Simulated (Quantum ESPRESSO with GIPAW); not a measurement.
# 17O NMR parameters across crystals

All values are calculated: GIPAW with PBEsol, plane-wave PAW files from pslibrary 1.0.0 recipes, without spin-orbit coupling and without the macroscopic shape term, which differs by a few ppm between crystals (Quantum ESPRESSO with GIPAW, a patched development version). 

Some cells are computed entries of the Materials Project and may be hypothetical forms.

One O site from each crystal (a cation's neighbours lie within 1.2 to 1.3 times its shortest bond, with room for larger anions, an anion's are the cations that count it, and covalent partners count by their radii):

| crystal | space group | surroundings | neighbours | mean bond (Å) | σ_iso (ppm) | span (ppm) |
| --- | --- | --- | --- | --- | --- | --- |
| SiO2 | P-4m2 | bridging Si-O-Si, 179° | 2 | 1.595 | 235.2 | 95.3 |
| SiO2 | P6_522 | bridging Si-O-Si, 176° | 2 | 1.605 | 219.6 | 99.0 |
| SiO2 | P6_322 | bridging Si-O-Si, 180° | 2 | 1.606 | 215.9 | 96.7 |
| BaAl2Si2O8 | P-3 | bridging Al-O-Si, 180° | 2 | 1.659 | 201.9 | 61.1 |
| SiO2 | P3_221 | bridging Si-O-Si, 142° | 2 | 1.621 | 201.6 | 75.4 |
| SiO2 | P-4c2 | bridging Si-O-Si, 124° | 2 | 1.649 | 165.8 | 33.0 |
| CaZnSi2O6 | C2/c | non-bridging on Si; 4 neighbours | 4 | 2.043 | 152.4 | 37.7 |
| SiO2 | P4_2/mnm | bound to Si3 | 3 | 1.775 | 132.1 | 63.3 |
| ZnSiO3 | R-3 | bound to Si2Zn2 | 4 | 1.995 | 102.9 | 87.9 |
| HfSiO4 | I4_1/amd | non-bridging on Si; 3 neighbours | 3 | 1.997 | 77.9 | 85.1 |
| BaSiO3 | P2_12_12_1 | non-bridging on Si; 4 neighbours | 4 | 2.527 | 68.0 | 76.0 |

Ranges by kind of site: bridging Si-O-Si: 165.8 to 235.2 ppm (5 sites).

**Question.** Estimate the values for two more sites:

| crystal | space group | surroundings | neighbours | mean bond (Å) |
| --- | --- | --- | --- | --- |
| SiO2 | I4_1/amd | bridging Si-O-Si, 147° | 2 | 1.611 |
| SiO2 | P4_32_12 | bridging Si-O-Si, 149° | 2 | 1.611 |

Calculated:

| crystal | space group | surroundings | neighbours | mean bond (Å) | σ_iso (ppm) | span (ppm) |
| --- | --- | --- | --- | --- | --- | --- |
| SiO2 | I4_1/amd | bridging Si-O-Si, 147° | 2 | 1.611 | 216.6 | 85.5 |
| SiO2 | P4_32_12 | bridging Si-O-Si, 149° | 2 | 1.611 | 209.4 | 85.8 |

SiO2 (I4_1/amd) lies inside the range of the 5 listed sites of the same kind. SiO2 (P4_32_12) lies inside the range of the 5 listed sites of the same kind.

Wall times in the study that this comes from, which may hold more runs than are used here (PBEsol, cutoff 55 Ry), on shared hosts:

| program | run | formula | atoms | k-mesh | hardware | runs | wall time |
| --- | --- | --- | --- | --- | --- | --- | --- |
| Quantum ESPRESSO's pw.x | SCF | HfSiO4 | 12 | 4×4×4 | 8 MPI ranks of Arm Neoverse V2 | 1 | 77 s |
| Quantum ESPRESSO's gipaw.x | NMR shieldings | HfSiO4 | 12 | 4×4×4 | 8 MPI ranks of Arm Neoverse V2 | 1 | 7.3 min |
| Quantum ESPRESSO's pw.x | SCF | various | 6 to 24 | 2×2×2 to 5×5×7 | 4 MPI ranks of Arm Neoverse V1 | 8 | 32 s to 3.9 min each |
| Quantum ESPRESSO's gipaw.x | NMR shieldings | various | 6 to 24 | 2×2×2 to 5×5×7 | 4 MPI ranks of Arm Neoverse V1 | 8 | 2 to 26 min each |
| Quantum ESPRESSO | SCF | CaZnSi2O6 | 20 | 3×3×4 | 4 MPI ranks of Arm Neoverse V2 | 1 | 6.1 min |
| Quantum ESPRESSO's gipaw.x | NMR shieldings | CaZnSi2O6; SiO2 | 9 to 36 | 2×2×2 to 5×5×4 | 4 MPI ranks of Arm Neoverse V2 | 4 | 5.8 to 45 min each |
| Quantum ESPRESSO's pw.x | SCF | SiO2 | 9 to 36 | 2×2×2 to 5×5×4 | 4 MPI ranks of Arm Neoverse V2 | 3 | 82 s to 6.1 min each |

Each time is that of one step. Some steps read the files of earlier runs, which need not all be listed here.

[Hosts, paths, dates, database ids (printed as entryN), source tags and the programs' standing remarks are cut or masked in the printed files.]

[This study's Quantum ESPRESSO runs used a patched development version (8.0dev).]
